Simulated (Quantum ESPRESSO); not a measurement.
# CrSe2: orders under volume

Wanted: the trend of the moments of CrSe2 with volume.

Program: Quantum ESPRESSO 7.5. Level of theory: PBE with U = 3.5 eV on Cr d (ortho-atomic projectors); plane waves with GBRV 1.5 PBE potentials, no spin-orbit coupling. Results are calculated unless marked as measured.

Most raw output is cut from this account.

## 1. Starting point

Symmetry: P-3m1, No. 164, trigonal system. The conventional cell has a = 3.528 Å, b = 3.528 Å, c = 5.773 Å, α = 90.00°, β = 90.00°, γ = 120.00°. Cr has 6 Se at 2.49 Å nearest. Nearest to Se lie 3 Cr at 2.49 Å. Farther neighbours and most contacts between anions are not listed.

The cell comes from Materials Project 2023-11-01, a database of computed structures, and need not be the stable phase.

## 2. Volume 0.92, ferro +

All lengths scale alike; the factor is that of the volume. Atoms keep their fractional places. Seeded atoms are those given a starting moment.

pw.in

```
&CONTROL
  calculation = 'scf'
  prefix = 'pwscf'
  outdir = './tmp'
  pseudo_dir = './pseudo'
  disk_io = 'nowf'
  tprnfor = .true.
  tstress = .true.
/
&SYSTEM
  ibrav = 0
  celldm(1) = 8
  nat = 3
  ntyp = 2
  ecutwfc = 40
  ecutrho = 280
  nbnd = 22
  occupations = 'smearing'
  smearing = 'fd'
  degauss = 0.00367493
  nspin = 2
  starting_magnetization(1) = 0.2143
  starting_magnetization(2) = 0
/
&ELECTRONS
  conv_thr = 6d-09
  electron_maxstep = 150
  mixing_beta = 0.3
/
ATOMIC_SPECIES
Cr     51.9961 cr_pbe_v1.5.uspp.F.UPF
Se     78.9710 se_pbe_v1.uspp.F.UPF
CELL_PARAMETERS alat
   0.8105407101939    0.0000000000000    0.0000000000000
  -0.4052703550958    0.7019488458198    0.0000000000000
   0.0000000000000    0.0000000000000    1.3262998917316
ATOMIC_POSITIONS crystal
Cr      0.0000000000    0.0000000000    0.0000000000
Se      0.6666666700    0.3333333300    0.7528510100
Se      0.3333333300    0.6666666700    0.2471489900
K_POINTS automatic
8 8 4 0 0 0
HUBBARD {ortho-atomic}
U Cr-3d 3.5000
```

Started as:

```sh
> OMP_NUM_THREADS=1 mpirun -n 2 pw.x -nk 2 -in pw.in > pw.out
```

The job ended after 29 s (2 MPI ranks of Intel Xeon Platinum 8375C at 2.90GHz (Ice Lake), shared host; peak memory 0.21 GiB).

Spin moment in the atom's sphere by atom:

```
atom  spin moment in the atom's sphere (μB)
 Cr1                                   2.84
 Se2                                  -0.21
 Se3                                  -0.21
```

This step gave:

```
smearing term TS       : 0.007463 eV
pressure               : 13.79 GPa
magnetization          : 2.561 μB
absolute magnetization : 3.759 μB
final state            : ferromagnetic
```

## 3. Volume 0.92, antiferro q=(0,1/2,1/2) +-

The wavevector q is in fractions of the reciprocal vectors of the crystal's primitive cell, as the cells of these inputs are built from it; moments change sign between cells as cos(2π q·R).

pw.in

```
&CONTROL
  calculation = 'scf'
  prefix = 'pwscf'
  outdir = './tmp'
  pseudo_dir = './pseudo'
  disk_io = 'nowf'
  tprnfor = .true.
  tstress = .true.
/
&SYSTEM
  ibrav = 0
  celldm(1) = 8
  nat = 6
  ntyp = 3
  ecutwfc = 40
  ecutrho = 280
  nbnd = 36
  occupations = 'smearing'
  smearing = 'fd'
  degauss = 0.00367493
  nspin = 2
  starting_magnetization(1) = 0.2143
  starting_magnetization(2) = -0.2143
  starting_magnetization(3) = 0
/
&ELECTRONS
  conv_thr = 1.2d-08
  electron_maxstep = 150
  mixing_beta = 0.3
/
ATOMIC_SPECIES
Cr1    51.9961 cr_pbe_v1.5.uspp.F.UPF
Cr2    51.9961 cr_pbe_v1.5.uspp.F.UPF
Se     78.9710 se_pbe_v1.uspp.F.UPF
CELL_PARAMETERS alat
   0.8105407101939    0.0000000000000    0.0000000000000
  -0.8105407101939    1.4038976916396    0.0000000000000
  -0.4052703550958    0.7019488458198    1.3262998917316
ATOMIC_POSITIONS crystal
Cr1     0.0000000000    0.0000000000    0.0000000000
Cr2     0.0000000000    0.5000000000    0.0000000000
Se      0.6666666700    0.7902411600    0.7528510100
Se      0.6666666700    0.2902411600    0.7528510100
Se      0.3333333300    0.2097588400    0.2471489900
Se      0.3333333300    0.7097588400    0.2471489900
K_POINTS automatic
8 4 4 0 0 0
HUBBARD {ortho-atomic}
U Cr1-3d 3.5000
U Cr2-3d 3.5000
```

It took 3.3 min on 2 MPI ranks; peak memory 0.64 GiB.

Spin moment in the atom's sphere by atom:

```csv
atom,spin moment in the atom's sphere (μB)
Cr1,2.76
Cr2,-2.76
Se3,0.03
Se4,-0.03
Se5,0.03
Se6,-0.03
```

Numbers from this step:

```yaml
smearing_term_ts: 0.02303 eV
pressure: 13.64 GPa
magnetization: 0 μB
absolute_magnetization: 6.725 μB
final_state: antiferromagnetic
```

## 4. Volume 0.92, no spin polarisation

pw.in

```
&CONTROL
  calculation = 'scf'
  prefix = 'pwscf'
  outdir = './tmp'
  pseudo_dir = './pseudo'
  disk_io = 'nowf'
  tprnfor = .true.
  tstress = .true.
/
&SYSTEM
  ibrav = 0
  celldm(1) = 8
  nat = 3
  ntyp = 2
  ecutwfc = 40
  ecutrho = 280
  nbnd = 20
  occupations = 'smearing'
  smearing = 'fd'
  degauss = 0.00367493
/
&ELECTRONS
  conv_thr = 6d-09
  electron_maxstep = 150
  mixing_beta = 0.3
/
ATOMIC_SPECIES
Cr     51.9961 cr_pbe_v1.5.uspp.F.UPF
Se     78.9710 se_pbe_v1.uspp.F.UPF
CELL_PARAMETERS alat
   0.8105407101939    0.0000000000000    0.0000000000000
  -0.4052703550958    0.7019488458198    0.0000000000000
   0.0000000000000    0.0000000000000    1.3262998917316
ATOMIC_POSITIONS crystal
Cr      0.0000000000    0.0000000000    0.0000000000
Se      0.6666666700    0.3333333300    0.7528510100
Se      0.3333333300    0.6666666700    0.2471489900
K_POINTS automatic
8 8 4 0 0 0
HUBBARD {ortho-atomic}
U Cr-3d 3.5000
```

Run time: 18 s. Hardware: 2 MPI ranks; peak memory 0.22 GiB.

Read from the output:

| Quantity | Value |
| --- | --- |
| smearing term TS | 0.01470 eV |
| pressure | 2.42 GPa |
| final state | non-magnetic (no spin polarisation) |

## 5. Volume 1.08, ferro +

Changes to pw.in since step 4:

```diff
@@ -16,3 +16,3 @@
   ecutrho = 280
-  nbnd = 20
+  nbnd = 22
   occupations = 'smearing'
@@ -20,2 +20,5 @@
   degauss = 0.00367493
+  nspin = 2
+  starting_magnetization(1) = 0.2143
+  starting_magnetization(2) = 0
 /
@@ -30,5 +33,5 @@
 CELL_PARAMETERS alat
-   0.8105407101939    0.0000000000000    0.0000000000000
-  -0.4052703550958    0.7019488458198    0.0000000000000
-   0.0000000000000    0.0000000000000    1.3262998917316
+   0.8550407412890    0.0000000000000    0.0000000000000
+  -0.4275203706433    0.7404870032174    0.0000000000000
+   0.0000000000000    0.0000000000000    1.3991159584406
 ATOMIC_POSITIONS crystal
```

Wall time 31 s (2 MPI ranks); peak memory 0.27 GiB.

This step gave:

```yaml
smearing_term_ts: 0.009897 eV
pressure: -0.3596 GPa
magnetization: 2.605 μB
absolute_magnetization: 4.269 μB
final_state: ferromagnetic
largest_moment: 3.136 μB
```

## 6. The series

The runs not shown differ from these in the moved quantity alone.

States, by row:

```
volume        ferro +  antiferro q=(0,1/2,1/2) +-  no spin polarisation
  0.92  ferromagnetic           antiferromagnetic          non-magnetic
  0.96  ferromagnetic           antiferromagnetic          non-magnetic
     1  ferromagnetic           antiferromagnetic          non-magnetic
  1.04  ferromagnetic           antiferromagnetic          non-magnetic
  1.08  ferromagnetic           antiferromagnetic          non-magnetic
```

Table of largest site moment by volume:

```
volume (factor)  ferro + (μB)  antiferro q=(0,1/2,1/2) +- (μB)
         0.9200          2.84                             2.76
         0.9600          2.92                             2.85
         1.0000          2.99                             2.93
         1.0400          3.06                             3.00
         1.0800          3.14                             3.08
```

Energy less that of the parallel start against volume; values in meV a seeded atom:

```csv
volume (factor),"antiferro q=(0,1/2,1/2) +-",no spin polarisation
0.9200,89.1,2387
0.9600,90.9,2559
1.0000,92.2,2721
1.0400,93.4,2876
1.0800,94.6,3023
```

Table of energy over the lowest by volume; values in meV an atom:

```
volume (factor)  ferro +  antiferro q=(0,1/2,1/2) +-  no spin polarisation
         0.9200      120                         149                   915
         0.9600     60.7                        91.0                   914
         1.0000     23.8                        54.5                   931
         1.0400     4.70                        35.8                   963
         1.0800        0                        31.5                  1008
```

## 7. Summary of results

```yaml
moment_parallel_start: 2.84 to 3.14 μB
states_met_from_these_starts: antiferromagnetic and ferromagnetic
```

In words: The moment of the parallel start goes from 2.84 μB at 0.92 to 3.14 μB at 1.08. The net moment of the cell goes from 2.56 to 2.60 μB. The radius of the spheres follows the nearest distance, so part of the change of the site moments is the spheres'. The largest moment of the start antiferro q=(0,1/2,1/2) +- lies between 2.76 and 3.08 μB. The start antiferro q=(0,1/2,1/2) +- lies over the parallel one at every finished point, by 89.1 to 94.6 meV a seeded atom.

[Logs and program files are shortened in this print: banners, set-up blocks, solver, clock and traceback lines can be left out without a mark of their own.]

[Logs are printed without paths, hosts, clocks, repeated set-up lines and the standing remarks that a program may print on its own settings, such as how far it seeks lower states.]

[Hosts, paths, dates, database ids (printed as entryN), source tags and the programs' standing remarks are cut or masked in the printed files.]

[Where a cell is said to come from a database of computed structures, the database is the Materials Project.]
